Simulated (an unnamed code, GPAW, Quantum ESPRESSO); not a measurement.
# Li2HfF6: valence-band photoemission, part 3 of 7

Aim: the valence spectrum of Li2HfF6 from He I to hard X-rays, and which orbitals make each feature.

unnamed code, Quantum ESPRESSO 7.5 and GPAW 26.7.0; DFT, PBEsol, plane-wave PAW, default files, scalar-relativistic (the session's first sound run).

So far. Step 2 (Self-consistent run, DOS and bands): At this level the gap is 7.52 eV on the path. Step 4 (With LDA): At this level the gap is 7.43 eV on the path.

### 5. Quantum ESPRESSO: self-consistent run

This step: DFT, PBEsol, plane waves, ultrasoft GBRV pseudopotentials, scalar-relativistic (Quantum ESPRESSO 7.5).

The main run's cell is run in Quantum ESPRESSO, with other potentials, to see which digits hang on the program.

scf.in reads:

```
&control
  calculation = 'scf'
  prefix = 'pes'
  outdir = './tmp'
  pseudo_dir = './pp'
  tprnfor = .true.
  tstress = .true.
/
&system
  ibrav = 0
  nat = 9
  ntyp = 3
  ecutwfc = 40.0
  ecutrho = 200.0
  occupations = 'smearing'
  nbnd = 52
  smearing = 'fd'
  degauss = 0.00147
/
&electrons
  conv_thr = 9e-09
  mixing_beta = 0.5
  electron_maxstep = 120
/
ATOMIC_SPECIES
Hf 178.4900 hf_pbesol_v1.uspp.F.UPF
F 18.9984 f_pbesol_v1.4.uspp.F.UPF
Li 6.9400 li_pbesol_v1.4.uspp.F.UPF
CELL_PARAMETERS angstrom
 4.974800000 0.000000000 0.000000000
 -2.487400000 4.308303179 0.000000000
 0.000000000 0.000000000 4.644900000
ATOMIC_POSITIONS crystal
Hf 0.000000000 0.000000000 0.000000000
F 0.000000000 0.672200000 0.744600000
F 0.327800000 0.327800000 0.744600000
F 0.672200000 0.000000000 0.744600000
F 0.327800000 0.000000000 0.255400000
F 0.672200000 0.672200000 0.255400000
F 0.000000000 0.327800000 0.255400000
Li 0.666666667 0.333333333 0.500000000
Li 0.333333333 0.666666667 0.500000000
K_POINTS automatic
6 6 6 0 0 0
```

On the command line:

```console
> OMP_NUM_THREADS=1 mpirun -n 2 pw.x -nk 2 -in scf.in > scf.out
```

What it wrote:

```text
Program PWSCF v.7.5 starts

     This program is part of the open-source Quantum ESPRESSO suite
     for quantum simulation of materials; please cite
         "P. Giannozzi et al., J. Phys.:Condens. Matter 21 395502 (2009);
         "P. Giannozzi et al., J. Phys.:Condens. Matter 29 465901 (2017);
         "P. Giannozzi et al., J. Chem. Phys. 152 154105 (2020);
          URL
     in publications or presentations arising from this work. More details at

     Parallel version (MPI & OpenMP), running on       2 processor cores
     Number of MPI processes:                 2
     Threads/MPI process:                     1

     MPI processes distributed on     1 nodes
     76160 MiB available memory on the printing compute node when the environment starts

     Current dimensions of program PWSCF are:
     Max number of different atomic species (ntypx) = 10
     Max number of k-points (npk) =  40000
     Max angular momentum in pseudopotentials (lmaxx) =  4
     Message from routine setup:
     using ibrav=0 with symmetry is DISCOURAGED, use correct ibrav instead

     K-points division:     npool     =       2
     Subspace diagonalization in iterative solution of the eigenvalue problem:
     a serial algorithm will be used

     G-vector sticks info
     --------------------
     sticks:   dense  smooth     PW     G-vecs:    dense   smooth      PW
     Sum        1213     967    295                32067    22901    3697

     Using Slab Decomposition

     bravais-lattice index     =            0
     lattice parameter (alat)  =       9.4010  a.u.
     unit-cell volume          =     671.8230 (a.u.)^3
     number of atoms/cell      =            9
     number of atomic types    =            3
     number of electrons       =        60.00
     number of Kohn-Sham states=           52
     kinetic-energy cutoff     =      40.0000  Ry
     charge density cutoff     =     200.0000  Ry
     scf convergence threshold =      9.0E-09
     mixing beta               =       0.5000
     number of iterations used =            8  plain     mixing
     Exchange-correlation= SLA  PW   PSX  PSC
                           (   1   4  10   8   0   0   0)

     celldm(1)=   9.401010  celldm(2)=   0.000000  celldm(3)=   0.000000
     celldm(4)=   0.000000  celldm(5)=   0.000000  celldm(6)=   0.000000

     crystal axes: (cart. coord. in units of alat)
               a(1) = (   1.000000   0.000000   0.000000 )
               a(2) = (  -0.500000   0.866025   0.000000 )
               a(3) = (   0.000000   0.000000   0.933686 )

     reciprocal axes: (cart. coord. in units 2 pi/alat)
               b(1) = (  1.000000  0.577350 -0.000000 )
               b(2) = (  0.000000  1.154701  0.000000 )
               b(3) = (  0.000000 -0.000000  1.071024 )

     PseudoPot. # 1 for Hf read from file:
     ./pp/hf_pbesol_v1.uspp.F.UPF
     Pseudo is Ultrasoft + core correction, Zval = 12.0
     Generated by new atomic code, or converted to UPF format
     Using radial grid of  921 points,  8 beta functions with:
                l(1) =   0
                l(2) =   0
                l(3) =   0
                l(4) =   1
                l(5) =   1
                l(6) =   2
                l(7) =   2
                l(8) =   3
     Q(r) pseudized with  6 coefficients,  rinner =    1.200   1.200   1.200
                                                       1.200   1.200   1.200
                                                       1.200

     PseudoPot. # 2 for F  read from file:
     ./pp/f_pbesol_v1.4.uspp.F.UPF
     Pseudo is Ultrasoft, Zval =  7.0
     Generated by new atomic code, or converted to UPF format
     Using radial grid of  799 points,  4 beta functions with:
                l(1) =   0
                l(2) =   0
                l(3) =   1
                l(4) =   1
     Q(r) pseudized with  8 coefficients,  rinner =    0.950   0.950   0.950

     PseudoPot. # 3 for Li read from file:
     ./pp/li_pbesol_v1.4.uspp.F.UPF
     Pseudo is Ultrasoft, Zval =  3.0
     Generated by new atomic code, or converted to UPF format
     Using radial grid of  751 points,  5 beta functions with:
                l(1) =   0
                l(2) =   0
                l(3) =   0
                l(4) =   1
                l(5) =   1
     Q(r) pseudized with 10 coefficients,  rinner =    1.150   1.150   1.150

     atomic species   valence    mass     pseudopotential
     Hf               12.00   178.49000     Hf( 1.00)
     F                 7.00    18.99840     F ( 1.00)
     Li                3.00     6.94000     Li( 1.00)

     12 Sym. Ops., with inversion, found

   Cartesian axes

     site n.     atom                  positions (alat units)
         1        Hf     tau(   1) = (   0.0000000   0.0000000   0.0000000  )
         2        F      tau(   2) = (  -0.3361000   0.5821423   0.6952224  )
         3        F      tau(   3) = (   0.1639000   0.2838831   0.6952224  )
         4        F      tau(   4) = (   0.6722000   0.0000000   0.6952224  )
         5        F      tau(   5) = (   0.3278000   0.0000000   0.2384633  )
         6        F      tau(   6) = (   0.3361000   0.5821423   0.2384633  )
         7        F      tau(   7) = (  -0.1639000   0.2838831   0.2384633  )
         8        Li     tau(   8) = (   0.5000000   0.2886751   0.4668429  )
         9        Li     tau(   9) = (  -0.0000000   0.5773503   0.4668429  )

     number of k points=    34  Fermi-Dirac smearing, width (Ry)=  0.0015
                       cart. coord. in units 2pi/alat
        k(    1) = (   0.0000000   0.0000000   0.0000000), wk =   0.0092593
        k(    2) = (   0.0000000   0.0000000   0.1785040), wk =   0.0185185
        k(    3) = (   0.0000000   0.0000000   0.3570080), wk =   0.0185185
        k(    4) = (   0.0000000   0.0000000  -0.5355121), wk =   0.0092593
        k(    5) = (   0.0000000   0.1924501   0.0000000), wk =   0.0555556
        k(    6) = (   0.0000000   0.1924501   0.1785040), wk =   0.1111111
        k(    7) = (   0.0000000   0.1924501   0.3570080), wk =   0.1111111
        k(    8) = (   0.0000000   0.1924501  -0.5355121), wk =   0.0555556
        k(    9) = (   0.0000000   0.3849002   0.0000000), wk =   0.0555556
        k(   10) = (   0.0000000   0.3849002   0.1785040), wk =   0.1111111
        k(   11) = (   0.0000000   0.3849002   0.3570080), wk =   0.1111111
        k(   12) = (   0.0000000   0.3849002  -0.5355121), wk =   0.0555556
        k(   13) = (   0.0000000  -0.5773503   0.0000000), wk =   0.0277778
        k(   14) = (   0.0000000  -0.5773503   0.1785040), wk =   0.0555556
[...]
-57.1562 -38.1744 -38.1478 -26.0809 -26.0784 -26.0784 -18.3897 -17.8969
   -17.8969 -17.3650 -17.2928 -17.2928  -1.3919  -1.3919  -1.2747  -0.7777
     0.0860   0.1309   0.1309   0.3392   0.3392   0.7200   0.7279   0.8127
     0.8127   1.4565   1.4565   1.6446   1.6446   1.7241   9.5701   9.5770
     9.5770   9.9595  13.2155  13.2155  14.6008  16.8371  16.8371  17.2873
    17.2873  17.2938  18.1264  18.9319  19.6278  20.6798  20.6798  21.3120
    21.5491  21.7152  21.7153  21.9611

          k = 0.0000 0.0000 0.1785 (  2886 PWs)   bands (ev):

   -57.1561 -38.1744 -38.1478 -26.0840 -26.0779 -26.0779 -18.3406 -17.9002
   -17.9002 -17.4163 -17.2917 -17.2917  -1.2877  -1.2877  -1.1309  -0.6866
    -0.1744  -0.1744   0.1160   0.3422   0.3422   0.6321   0.6911   0.9634
     0.9634   1.4842   1.5229   1.5229   1.6388   1.6388   9.5585   9.5585
     9.6079  10.2544  13.3586  13.3586  14.2953  17.0005  17.0005  17.1615
    17.1728  17.1728  18.2597  18.9380  19.9180  20.0501  20.2740  20.2740
    21.4850  21.4850  21.6736  23.4090

          k = 0.0000 0.0000 0.3570 (  2892 PWs)   bands (ev):

   -57.1561 -38.1744 -38.1477 -26.0901 -26.0767 -26.0767 -18.2215 -17.9067
   -17.9067 -17.5400 -17.2895 -17.2895  -1.0060  -1.0060  -0.7673  -0.4652
    -0.4652  -0.4210  -0.0119  -0.0119   0.1915   0.4036   0.6022   0.9104
     1.2433   1.2433   1.6293   1.6293   1.6443   1.6443   9.5206   9.5206
[...]
21.1104  21.1104  22.0968  23.1230

          k = 0.0000 0.0000-0.5355 (  2862 PWs)   bands (ev):

[...]
20.9536  21.0697  21.6917  22.4557

          k = 0.0000 0.1925 0.0000 (  2867 PWs)   bands (ev):

[...]
21.5009  21.6459  22.1253  22.1612

          k = 0.0000 0.1925 0.1785 (  2876 PWs)   bands (ev):

[...]
21.6654  21.7580  22.1112  23.2947

          k = 0.0000 0.1925 0.3570 (  2890 PWs)   bands (ev):

[...]
21.5002  21.8857  22.2058  23.4674

          k = 0.0000 0.1925-0.5355 (  2896 PWs)   bands (ev):

[...]
21.1397  22.0358  22.1982  22.5506

          k = 0.0000 0.3849 0.0000 (  2870 PWs)   bands (ev):

[...]
21.2070  21.8778  22.3896  22.5731

          k = 0.0000 0.3849 0.1785 (  2861 PWs)   bands (ev):

[...]
21.3412  21.9523  22.3851  23.6601

          k = 0.0000 0.3849 0.3570 (  2868 PWs)   bands (ev):

[...]
21.7568  22.1504  22.5386  23.1060

          k = 0.0000 0.3849-0.5355 (  2870 PWs)   bands (ev):

[...]
21.3269  22.4087  22.4488  22.8793

          k = 0.0000-0.5774 0.0000 (  2846 PWs)   bands (ev):

[...]
20.8351  22.1321  22.3135  22.6065

          k = 0.0000-0.5774 0.1785 (  2858 PWs)   bands (ev):

[...]
20.8927  22.2619  22.2735  23.2831

          k = 0.0000-0.5774 0.3570 (  2874 PWs)   bands (ev):

[...]
21.7163  22.2182  22.2710  22.5126

          k = 0.0000-0.5774-0.5355 (  2876 PWs)   bands (ev):

[...]
21.1122  22.2841  22.4055  22.4168

          k = 0.1667 0.2887 0.0000 (  2877 PWs)   bands (ev):

[...]
k = 0.1667 0.2887 0.1785 (  2864 PWs)   bands (ev):

[...]
k = 0.1667 0.2887 0.3570 (  2872 PWs)   bands (ev):

[...]
k = 0.1667 0.2887-0.5355 (  2884 PWs)   bands (ev):

[...]
k = 0.1667 0.4811 0.0000 (  2873 PWs)   bands (ev):

[...]
k = 0.1667 0.4811 0.1785 (  2867 PWs)   bands (ev):

[...]
k = 0.1667 0.4811 0.3570 (  2868 PWs)   bands (ev):

[...]
k = 0.1667 0.4811-0.5355 (  2856 PWs)   bands (ev):

[...]
k = 0.3333 0.5774 0.0000 (  2856 PWs)   bands (ev):

[...]
k = 0.3333 0.5774 0.1785 (  2880 PWs)   bands (ev):

[...]
k = 0.3333 0.5774 0.3570 (  2880 PWs)   bands (ev):

[...]
22.2241  22.2241  23.1131  23.1131

          k = 0.3333 0.5774-0.5355 (  2868 PWs)   bands (ev):

[...]
21.3263  21.9279  22.6785  23.6490

          k =-0.1667-0.2887 0.1785 (  2864 PWs)   bands (ev):

[...]
21.2493  21.8031  22.7329  23.4654

          k =-0.1667-0.2887 0.3570 (  2872 PWs)   bands (ev):

[...]
21.7587  22.0520  22.7955  23.4811

          k =-0.1667-0.4811 0.1785 (  2867 PWs)   bands (ev):

[...]
20.8654  21.9294  22.7610  23.4018

          k =-0.1667-0.4811 0.3570 (  2868 PWs)   bands (ev):

[...]
21.2603  21.8968  22.0834  23.3235

          k =-0.3333-0.5774 0.1785 (  2880 PWs)   bands (ev):

[...]
9.3819  12.5289  12.5289  12.6826  14.4765  14.4765  17.1215  17.5073
    17.5073  18.2589  18.5949  18.5949  19.7322  19.7322  19.8803  21.0130
    21.0130  21.8055  21.8769  24.1837

          k =-0.3333-0.5774 0.3570 (  2880 PWs)   bands (ev):

   -57.1561 -38.1610 -38.1610 -26.0856 -26.0850 -26.0850 -18.0268 -18.0268
   -17.9935 -17.3693 -17.3693 -17.3344  -1.4115  -1.4115  -1.2484  -0.6756
    -0.6756   0.0452   0.4651   0.4651   0.5104   0.9364   0.9364   1.0747
     1.1193   1.2704   1.2704   1.4677   1.5748   1.5748   9.3900   9.3900
     9.4965  12.4137  12.4137  13.2985  14.5564  14.5564  15.7890  17.0781
    17.0781  17.5595  19.5732  19.5732  19.6960  19.6960  20.4497  20.4497
    20.6548  21.3647  21.8349  24.4103

     the Fermi energy is     4.1187 ev

!    total energy              =    -479.69896275 Ry
     estimated scf accuracy    <          4.7E-09 Ry
     smearing contrib. (-TS)   =       0.00000000 Ry
     internal energy E=F+TS    =    -479.69896275 Ry

     The total energy is F=E-TS. E is the sum of the following terms:
     one-electron contribution =    -185.82917247 Ry
     hartree contribution      =     120.11271280 Ry
     xc contribution           =    -137.43950077 Ry
     ewald contribution        =    -276.54300231 Ry

     convergence has been achieved in   9 iterations

     negative rho (up, down):  1.138E-01 0.000E+00

     Forces acting on atoms (cartesian axes, Ry/au):

     atom    1 type  1   force =     0.00000000    0.00000000    0.00000000
     atom    2 type  2   force =    -0.00403315    0.00698562    0.00558075
     atom    3 type  2   force =    -0.00403315   -0.00698562    0.00558075
     atom    4 type  2   force =     0.00806629   -0.00000000    0.00558075
     atom    5 type  2   force =    -0.00806629    0.00000000   -0.00558075
     atom    6 type  2   force =     0.00403315    0.00698562   -0.00558075
     atom    7 type  2   force =     0.00403315   -0.00698562   -0.00558075
     atom    8 type  3   force =     0.00000000    0.00000000    0.00000000
     atom    9 type  3   force =     0.00000000    0.00000000    0.00000000

     Total force =     0.024026     Total SCF correction =     0.000201

     Computing stress (Cartesian axis) and pressure

     negative rho (up, down):  1.138E-01 0.000E+00
          total   stress  (Ry/bohr**3)                   (kbar)     P=      -26.02
  -0.00017002  -0.00000000   0.00000000          -25.01       -0.00        0.00
   0.00000000  -0.00017002   0.00000000            0.00      -25.01        0.00
   0.00000000   0.00000000  -0.00019067            0.00        0.00      -28.05

     XML data file, charge density, pseudopotentials, collected wavefunctions

     Called by init_run:

     Called by electrons:

     Called by c_bands:

     Called by *egterg:

     Called by h_psi:

     General routines

     Parallel routines

=------------------------------------------------------------------------------=
   JOB DONE.
=------------------------------------------------------------------------------=
```

This step gave:

* free energy: -6526.6369 eV
* Fermi energy: 4.119 eV
* pressure: -2.602 GPa
* gap on the k-mesh: 7.524 eV

At this level the gap is 7.52 eV on the k-mesh of the self-consistent run, which can miss the band edges.

(Continued in part 4 of 7.)

[Logs are printed without paths, hosts, clocks, repeated set-up lines and the standing remarks that a program may print on its own settings, such as how far it seeks lower states.]

[Hosts, paths, dates, database ids (printed as entryN), source tags and the programs' standing remarks are cut or masked in the printed files.]

[Maps of the electrostatic potential energy from the unnamed code leave out the sawtooth potential of an applied field or a dipole correction, so their vacuum need not be flat; work functions include it.]

[Peak lists hold at most the 14 tallest peaks of each spectrum; further lines can be left out.]
